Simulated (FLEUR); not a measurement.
# E(M) of TiAu

Wanted: E(M) for TiAu, with its minima.

Method: PBE; all-electron FLAPW, Dirac cores, scalar-relativistic bands, in FLEUR MaX-R8.1.

## Step 1: The starting structure

Symmetry: Pm-3m, No. 221, cubic system. Conventional cell: a = 3.254 Å, b = 3.254 Å, c = 3.254 Å, α = 90.00°, β = 90.00°, γ = 90.00°. Nearest to Ti lie 8 Au at 2.82 Å. Au has 8 Ti at 2.82 Å nearest. Farther neighbours are not listed.

As a file:

```
Ti Au
1.0
     3.25400    0.00000    0.00000
     0.00000    3.25400    0.00000
     0.00000    0.00000    3.25400
Ti Au
1 1
Direct
  0.50000 0.50000 0.50000
  0.00000 0.00000 0.00000
```

## Step 2: Unconstrained state

The free run tells which range of moments is worth scanning.

inpgen writes inp.xml from crystal.txt; cutoffs, mixing, functional, smearing and local orbitals are then set in the file. The k list default-1 (kpts.xml, not shown) is a Γ-centred 10×10×10 mesh; where the ranks do not divide the number of points, some are split in two of half the weight.

inp.xml reads:

```
<?xml version="1.0" encoding="UTF-8" standalone="no"?>
<fleurInput fleurInputVersion="0.39">
   <comment>
      TiAu
   </comment>
   <calculationSetup>
      <cutoffs Kmax="3.6" Gmax="10.8" GmaxXC="10.8" numbands="0"/>
      <scfLoop itmax="120" minDistance="0.00002" maxIterBroyd="15" imix="Anderson" alpha="0.05" precondParam="0.0" spinf="2.0" sdNocoIR="T"/>
      <coreElectrons ctail="T" frcor="F" kcrel="0" coretail_lmax="0"/>
      <xcFunctional name="pbe" relativisticCorrections="F"/>
      <magnetism jspins="2"/>
      <soc l_soc="F" theta="0.0" phi="0.0" spav="F"/>
      <expertModes spex="0" secvar="F"/>
      <geometryOptimization l_f="F" forcealpha="1.0" forcemix="BFGS" epsdisp="0.00001" epsforce="0.00001"/>
      <ldaU l_linMix="F" mixParam="0.05" spinf="1.0"/>
   </calculationSetup>
   <cell>
      <bzIntegration valenceElectrons="29.0" mode="hist" fermiSmearingEnergy="0.00183747">
         <kPointListSelection listName="default-1"/>
         <xi:include xmlns:xi="http://www.w3.org/2001/XInclude" href="kpts.xml"> </xi:include>
      </bzIntegration>
      <xi:include xmlns:xi="http://www.w3.org/2001/XInclude" href="sym.xml"> </xi:include>
      <bulkLattice scale="1.0">
         <bravaisMatrix>
            <row-1>    6.1491688094483994     0.0000000000000000     0.0000000000000000</row-1>
            <row-2>    0.0000000000000000     6.1491688094483994     0.0000000000000000</row-2>
            <row-3>    0.0000000000000000     0.0000000000000000     6.1491688094483994</row-3>
         </bravaisMatrix>
      </bulkLattice>
   </cell>
   <atomSpecies>
      <species name="Titanium (1.001" element="Ti" atomicNumber="22">
         <mtSphere radius="2.6" gridPoints="859" logIncrement="0.014"/>
         <atomicCutoffs lmax="10" lnonsphr="8"/>
         <electronConfig flipSpins="F">
            <coreConfig>(1s1/2) (2s1/2) (2p1/2) (2p3/2)</coreConfig>
            <valenceConfig>(3s1/2) (3p1/2) (3p3/2) (4s1/2) (3d3/2) (3d5/2)</valenceConfig>
            <stateOccupation state="(3d3/2)" spinUp="0.4" spinDown="0.4"/>
            <stateOccupation state="(3d5/2)" spinUp="1.1005" spinDown="0.0995"/>
         </electronConfig>
         <energyParameters s="4" p="4" d="3" f="4"/>
         <lo type="SCLO" l="0" n="3" eDeriv="0"/>
         <lo type="SCLO" l="1" n="3" eDeriv="0"/>
      </species>
      <species name="Gold (Au)" element="Au" atomicNumber="79">
         <mtSphere radius="2.6" gridPoints="859" logIncrement="0.016"/>
         <atomicCutoffs lmax="10" lnonsphr="8"/>
         <electronConfig flipSpins="F">
            <coreConfig>(1s1/2) (2s1/2) (2p1/2) (2p3/2) (3s1/2) (3p1/2) (3p3/2) (4s1/2) (3d3/2) (3d5/2) (4p1/2) (4p3/2) (5s1/2) (4d3/2) (4d5/2) (4f5/2) (4f7/2)</coreConfig>
            <valenceConfig>(5p1/2) (5p3/2) (6s1/2) (5d3/2) (5d5/2)</valenceConfig>
            <stateOccupation state="(6s1/2)" spinUp="0.500000" spinDown="0.500000"/>
         </electronConfig>
         <energyParameters s="6" p="6" d="5" f="5"/>
         <lo type="SCLO" l="1" n="5" eDeriv="0"/>
      </species>
   </atomSpecies>
   <atomGroups>
      <atomGroup species="Titanium (1.001">
         <relPos label="                   1">1.000/2.000 1.000/2.000 1.000/2.000</relPos>
         <force calculate="T" relaxXYZ="TTT"/>
      </atomGroup>
      <atomGroup species="Gold (Au)">
         <relPos label="                   2">.0000000000 .0000000000 .0000000000</relPos>
         <force calculate="T" relaxXYZ="TTT"/>
      </atomGroup>
   </atomGroups>
   <output dos="F" band="F" slice="F">
      <bandDOS minEnergy="-.5*Htr" maxEnergy="0.5*Htr" sigma="0.015" storeEVData="T"/>
      <plotting iplot="0" polar="F">
         <plot TwoD="T" vec1="  1.0  0.0  0.0" vec2="  0.0  1.0  0.0" vec3="  0.0  0.0  1.0" zero="  0.0  0.0  0.0" file="plot"/>
      </plotting>
      <moessbauerParams electricFieldGradient="F" isomerShift="F" coreHyperfine="F" valenceHyperfine="F"/>
   </output>
</fleurInput>
```

crystal.txt reads:

```
TiAu
&input film=F cartesian=F /
3.25400000000  0.00000000000  0.00000000000
0.00000000000  3.25400000000  0.00000000000
0.00000000000  0.00000000000  3.25400000000
1.8897261246
1.0 1.0 1.0

2
22 0.50000000000  0.50000000000  0.50000000000 : 1.001
79 0.00000000000  0.00000000000  0.00000000000

&kpt div1=10 div2=10 div3=10 gamma=T /
```

On the command line:

```
OMP_NUM_THREADS=1 inpgen -f crystal.txt > inpgen.log  # inp.xml is then edited as shown
OMP_NUM_THREADS=1 mpirun -n 4 fleur_MPI > fleur.log
```

What it wrote:

```text
Welcome to FLEUR        (www.flapw.de)
      MaX-Release 8.1          (www.max-centre.eu)

 ========== k-point set info ==========
 Selected k-point list: default-1
 k-point list type: mesh
 10 x 10 x 10
 Number of k points: 56

 ------------Calculation Setup---------------------------
 Number of MPI-tasks      :            4
 Number of PE/node        :            4
 Number of OMP-threads    :            1
 k-points in parallel     :            4
 pe's per k-point         :            1
 No of k-point loops      :           14
 Eigenvalue solver        :       lapack
 Number of basis functions:          205
 Approximate size of matrices (H+S) per k-point:         0.001 GB
 --------------------------------------------------------
 Iteration:     1   Distance:      20.18371249 me/bohr^3
 Iteration:     2   Distance:      15.84083844 me/bohr^3
 Iteration:     3   Distance:       8.10093268 me/bohr^3
 Iteration:     4   Distance:       5.53306406 me/bohr^3
 Iteration:     5   Distance:       3.47790157 me/bohr^3
 Iteration:     6   Distance:       2.86565436 me/bohr^3
 Iteration:     7   Distance:       2.24038588 me/bohr^3
 Iteration:     8   Distance:       0.86230432 me/bohr^3
 Iteration:     9   Distance:       0.71737898 me/bohr^3
 Iteration:    10   Distance:       0.54274555 me/bohr^3
 Iteration:    11   Distance:       0.44710460 me/bohr^3
 Iteration:    12   Distance:       0.30035969 me/bohr^3
 Iteration:    13   Distance:       0.24105615 me/bohr^3
 Iteration:    14   Distance:       0.16842832 me/bohr^3
 Iteration:    15   Distance:       0.05440350 me/bohr^3
 Iteration:    16   Distance:       0.05446805 me/bohr^3
 Iteration:    17   Distance:       0.05369205 me/bohr^3
 Iteration:    18   Distance:       0.02120002 me/bohr^3
 Iteration:    19   Distance:       0.01114013 me/bohr^3
 Iteration:    20   Distance:       0.02212978 me/bohr^3
 Iteration:    21   Distance:       0.00946821 me/bohr^3
 Iteration:    22   Distance:       0.00546068 me/bohr^3
 Iteration:    23   Distance:       0.00224406 me/bohr^3
 Iteration:    24   Distance:       0.00034089 me/bohr^3
 Iteration:    25   Distance:       0.00015133 me/bohr^3
 Iteration:    26   Distance:       0.00007720 me/bohr^3
 Iteration:    27   Distance:       0.00000872 me/bohr^3

 ********************************************************************
 Run finished successfully
 Stop message:
   all done
 ********************************************************************

--- out.xml (last complete iteration) ---
<iteration numberForCurrentRun="   27" overallNumber="   27">
         [... left out ...]
         <bandgap value="0.0105659695" units="eV"/>
         <sumValenceSingleParticleEnergies value="-16.0040265745" units="Htr"/>
         <FermiEnergy value="0.3667263976" units="Htr"/>
         <valenceDensity>
            <mtCharges spin="1">
               <mtCharge atomType="1" total="5.7449538" s="1.1506498" p="3.1649882" d="1.4025877" f="0.0196397"/>
               <mtCharge atomType="2" total="7.9941394" s="0.3721252" p="3.2406142" d="4.3639588" f="0.0136962"/>
            </mtCharges>
            <mtCharges spin="2">
               <mtCharge atomType="1" total="4.9416406" s="1.1430550" p="3.1372360" d="0.6359307" f="0.0187012"/>
               <mtCharge atomType="2" total="7.8962098" s="0.3811165" p="3.2178353" d="4.2881615" f="0.0068353"/>
            </mtCharges>
            <spinDependentCharge spin="1" total="15.0280645" interstitial="1.2889712" mtSpheres="13.7390932"/>
            <spinDependentCharge spin="2" total="13.9719355" interstitial="1.1340851" mtSpheres="12.8378504"/>
            <totalCharge value="29.0000000000"/>
         </valenceDensity>
         [... left out ...]
         <allElectronCharges>
            <spinDependentCharge spin="1" total="51.0280645" interstitial="1.2891517" mtSpheres="49.7389128"/>
            <spinDependentCharge spin="2" total="49.9719355" interstitial="1.1342659" mtSpheres="48.8376696"/>
            <totalCharge value="100.9999999871"/>
         </allElectronCharges>
         <magneticMomentsInMTSpheres units="muBohr">
            <globalMagMoment atomType="1" vec="0.00000   0.00000   0.80331"/>
            <localMagMoment atomType="1" vec="0.00000   0.00000   0.80331"/>
            <globalMagMoment atomType="2" vec="0.00000   0.00000   0.09793"/>
            <localMagMoment atomType="2" vec="0.00000   0.00000   0.09793"/>
         </magneticMomentsInMTSpheres>
         <moessbauerParams unitsHFF="kG" unitsIS="e/bohr^3" unitsEFG="Htr/bohr^2">
         </moessbauerParams>
         <totalEnergy value="   -19901.7623724377" units="Htr">
            <sumOfEigenvalues value="   -12211.2698158478">
               <coreElectrons value="-12195.2657892733"/>
               <valenceElectrons value="-16.0040265745"/>
            </sumOfEigenvalues>
            <densityCoulombPotentialIntegral value="-34428.8455726053"/>
            <densityEffectivePotentialIntegral value="-34961.8633192615"/>
            <chargeDenXCDenIntegral value="-407.6996712903"/>
            <FockExchangeEnergyValence value="0.0000000000"/>
            <FockExchangeEnergyCore value="0.0000000000"/>
            <atomTypeDependentContributions atomType="1">
               <electronNucleiInteractionDifferentMTs value="1012.0735975130"/>
               <MadelungTerm value="-9.2601895077"/>
            </atomTypeDependentContributions>
            <atomTypeDependentContributions atomType="2">
               <electronNucleiInteractionDifferentMTs value="23977.7805459161"/>
               <MadelungTerm value="-31.1190853217"/>
            </atomTypeDependentContributions>
            <tkbTimesEntropy value="0.0007622698"/>
            <freeEnergy value="-19901.7631347075"/>
            <extrapolationTo0K value="-19901.7627535726"/>
         </totalEnergy>
         <densityConvergence units="me/bohr^3">
            <chargeDensity spin="1" distance="0.0000064648"/>
            <chargeDensity spin="2" distance="0.0000034833"/>
            <overallChargeDensity distance="0.0000056427"/>
            <spinDensity distance="0.0000087186"/>
         </densityConvergence>
      </iteration>
```

Run time: 19 s. Hardware: 4 MPI ranks of AMD EPYC 9R14 (Zen 4), shared host; peak memory 0.27 GiB; 74 s of CPU time.

This step gave:

| Item | Value |
| --- | --- |
| free energy | -541554.5636 eV |
| program's band gap on this mesh (in a metal only a level spacing) | 0.01057 eV |
| magnetization | 1.056 μB |
| final state | ferromagnetic |
| largest moment | 0.8033 μB |

After 27 cycles the largest moment stands at 0.803 μB.

## Step 3: No spin polarisation

Edit inp.xml of step 2 so:

```diff
@@ -10,3 +10,3 @@
       <xcFunctional name="pbe" relativisticCorrections="F"/>
-      <magnetism jspins="2"/>
+      <magnetism jspins="1"/>
       <soc l_soc="F" theta="0.0" phi="0.0" spav="F"/>
@@ -31,3 +31,3 @@
    <atomSpecies>
-      <species name="Titanium (1.001" element="Ti" atomicNumber="22">
+      <species name="Titanium (Ti)" element="Ti" atomicNumber="22">
          <mtSphere radius="2.6" gridPoints="859" logIncrement="0.014"/>
@@ -37,4 +37,4 @@
             <valenceConfig>(3s1/2) (3p1/2) (3p3/2) (4s1/2) (3d3/2) (3d5/2)</valenceConfig>
-            <stateOccupation state="(3d3/2)" spinUp="0.4" spinDown="0.4"/>
-            <stateOccupation state="(3d5/2)" spinUp="1.1005" spinDown="0.0995"/>
+            <stateOccupation state="(3d3/2)" spinUp="0.400000" spinDown="0.400000"/>
+            <stateOccupation state="(3d5/2)" spinUp="0.600000" spinDown="0.600000"/>
          </electronConfig>
@@ -57,3 +57,3 @@
    <atomGroups>
-      <atomGroup species="Titanium (1.001">
+      <atomGroup species="Titanium (Ti)">
          <relPos label="                   1">1.000/2.000 1.000/2.000 1.000/2.000</relPos>
```

Edit crystal.txt of step 2 so:

```diff
@@ -9,3 +9,3 @@
 2
-22 0.50000000000  0.50000000000  0.50000000000 : 1.001
+22 0.50000000000  0.50000000000  0.50000000000
 79 0.00000000000  0.00000000000  0.00000000000
```

What it wrote:

```text
[banner, memory and clock lines left out]
Welcome to FLEUR        (www.flapw.de)
      MaX-Release 8.1          (www.max-centre.eu)

 ========== k-point set info ==========
 Selected k-point list: default-1
 k-point list type: mesh
 10 x 10 x 10
 Number of k points: 56

 [... set-up left out ...]
 Iteration:     1   Distance:      21.36603693 me/bohr^3
 Iteration:     2   Distance:      16.97260291 me/bohr^3
 Iteration:     3   Distance:       8.57601035 me/bohr^3
 Iteration:     4   Distance:       6.11379026 me/bohr^3
 Iteration:     5   Distance:       3.97810773 me/bohr^3
 Iteration:     6   Distance:       2.78924050 me/bohr^3
 Iteration:     7   Distance:       1.66189838 me/bohr^3
 Iteration:     8   Distance:       0.84262633 me/bohr^3
[... lines left out ...]
 Iteration:    14   Distance:       0.00042233 me/bohr^3
 Iteration:    15   Distance:       0.00011260 me/bohr^3
 Iteration:    16   Distance:       0.00010062 me/bohr^3
 Iteration:    17   Distance:       0.00004612 me/bohr^3
 Iteration:    18   Distance:       0.00002791 me/bohr^3
 Iteration:    19   Distance:       0.00001199 me/bohr^3

 ********************************************************************
 Run finished successfully
 Stop message:
   all done
 ********************************************************************

--- out.xml (last complete iteration) ---
<iteration numberForCurrentRun="   19" overallNumber="   19">
         [... left out ...]
         <bandgap value="0.0240454971" units="eV"/>
         <sumValenceSingleParticleEnergies value="-16.0409971362" units="Htr"/>
         <FermiEnergy value="0.3664565902" units="Htr"/>
         [... left out ...]
         <totalEnergy value="   -19901.7613143617" units="Htr">
            <sumOfEigenvalues value="   -12211.4408114287">
               <coreElectrons value="-12195.3998142924"/>
               <valenceElectrons value="-16.0409971362"/>
            </sumOfEigenvalues>
         [... left out ...]
            <freeEnergy value="-19901.7623823033"/>
            <extrapolationTo0K value="-19901.7618483325"/>
         </totalEnergy>
         <densityConvergence units="me/bohr^3">
            <chargeDensity spin="1" distance="0.0000119923"/>
         </densityConvergence>
      </iteration>
```

The job ended after 9.9 s (4 MPI ranks; peak memory 0.24 GiB).

Read from the output:

```yaml
free_energy: -541554.5432 eV
program_s_band_gap_on_this_mesh_in_a_metal_only_a_level_spacing: 0.02405 eV
final_state: non-magnetic (no spin polarisation)
```

Its energy lies +20.5 meV a cell from the free run's.

## Step 4: Moment fixed at 1.035 μB

Two Fermi energies hold the total moment; the run starts from the free run's density.

Edit inp.xml of step 3 so:

```diff
@@ -10,3 +10,3 @@
       <xcFunctional name="pbe" relativisticCorrections="F"/>
-      <magnetism jspins="1"/>
+      <magnetism jspins="2" fixed_moment="1.035"/>
       <soc l_soc="F" theta="0.0" phi="0.0" spav="F"/>
@@ -31,3 +31,3 @@
    <atomSpecies>
-      <species name="Titanium (Ti)" element="Ti" atomicNumber="22">
+      <species name="Titanium (1.001" element="Ti" atomicNumber="22">
          <mtSphere radius="2.6" gridPoints="859" logIncrement="0.014"/>
@@ -37,4 +37,4 @@
             <valenceConfig>(3s1/2) (3p1/2) (3p3/2) (4s1/2) (3d3/2) (3d5/2)</valenceConfig>
-            <stateOccupation state="(3d3/2)" spinUp="0.400000" spinDown="0.400000"/>
-            <stateOccupation state="(3d5/2)" spinUp="0.600000" spinDown="0.600000"/>
+            <stateOccupation state="(3d3/2)" spinUp="0.4" spinDown="0.4"/>
+            <stateOccupation state="(3d5/2)" spinUp="1.1005" spinDown="0.0995"/>
          </electronConfig>
@@ -57,3 +57,3 @@
    <atomGroups>
-      <atomGroup species="Titanium (Ti)">
+      <atomGroup species="Titanium (1.001">
          <relPos label="                   1">1.000/2.000 1.000/2.000 1.000/2.000</relPos>
```

On the command line:

```
OMP_NUM_THREADS=1 mpirun -n 4 fleur_MPI > fleur.log
```

What it wrote:

```text
[banner, memory and clock lines left out]
Welcome to FLEUR        (www.flapw.de)
      MaX-Release 8.1          (www.max-centre.eu)

 ========== k-point set info ==========
 Selected k-point list: default-1
 k-point list type: mesh
 10 x 10 x 10
 Number of k points: 56

 [... set-up left out ...]
 Iteration:     1   Distance:       0.17372904 me/bohr^3
 Iteration:     2   Distance:       0.16494849 me/bohr^3
 Iteration:     3   Distance:       0.05727560 me/bohr^3
 Iteration:     4   Distance:       0.01602915 me/bohr^3
 Iteration:     5   Distance:       0.01091277 me/bohr^3
 Iteration:     6   Distance:       0.01008011 me/bohr^3
 Iteration:     7   Distance:       0.00163280 me/bohr^3
 Iteration:     8   Distance:       0.00111631 me/bohr^3
 Iteration:     9   Distance:       0.00154781 me/bohr^3
 Iteration:    10   Distance:       0.00036685 me/bohr^3
 Iteration:    11   Distance:       0.00010400 me/bohr^3
 Iteration:    12   Distance:       0.00010832 me/bohr^3
 Iteration:    13   Distance:       0.00001322 me/bohr^3

 ********************************************************************
 Run finished successfully
 Stop message:
   all done
 ********************************************************************

--- out.xml (last complete iteration) ---
<iteration numberForCurrentRun="   13" overallNumber="   40">
         [... left out ...]
         <bandgap value="0.0346155081" units="eV"/>
         <sumValenceSingleParticleEnergies value="-7.8933557594" units="Htr"/>
         <bandgap value="0.0138503118" units="eV"/>
         <sumValenceSingleParticleEnergies value="-16.0051364250" units="Htr"/>
         <FermiEnergy value="0.3667552319" units="Htr"/>
         <FixedTotalMoment fermiEnergyUp="0.3665088082" fermiEnergyDown="0.3667552319" units="Htr"/>
         [... left out ...]
         <magneticMomentsInMTSpheres units="muBohr">
            <globalMagMoment atomType="1" vec="0.00000   0.00000   0.78811"/>
            <globalMagMoment atomType="2" vec="0.00000   0.00000   0.09557"/>
         </magneticMomentsInMTSpheres>
         [... left out ...]
         <totalEnergy value="   -19901.7623579981" units="Htr">
            <sumOfEigenvalues value="   -12211.2727452875">
               <coreElectrons value="-12195.2676088625"/>
               <valenceElectrons value="-16.0051364250"/>
            </sumOfEigenvalues>
         [... left out ...]
            <freeEnergy value="-19901.7631350197"/>
            <extrapolationTo0K value="-19901.7627465089"/>
         </totalEnergy>
         <densityConvergence units="me/bohr^3">
            <chargeDensity spin="1" distance="0.0000105339"/>
            <chargeDensity spin="2" distance="0.0000051524"/>
            <overallChargeDensity distance="0.0000100062"/>
            <spinDensity distance="0.0000132248"/>
         </densityConvergence>
      </iteration>
```

The job ended after 9.8 s (4 MPI ranks; peak memory 0.26 GiB; 38 s of CPU time).

Read from the output:

```
magnetization : 1.035 μB
```

Its energy lies -0.0 meV a cell from the free run's.

[end of part 1 of 2]

[Logs and program files are shortened in this print: banners, set-up blocks, solver, clock and traceback lines can be left out without a mark of their own.]

[Logs are printed without paths, hosts, clocks, repeated set-up lines and the standing remarks that a program may print on its own settings, such as how far it seeks lower states.]

[Hosts, paths, dates, database ids (printed as entryN), source tags and the programs' standing remarks are cut or masked in the printed files.]

[Where a cell is said to come from a database of computed structures, the database is the Materials Project.]
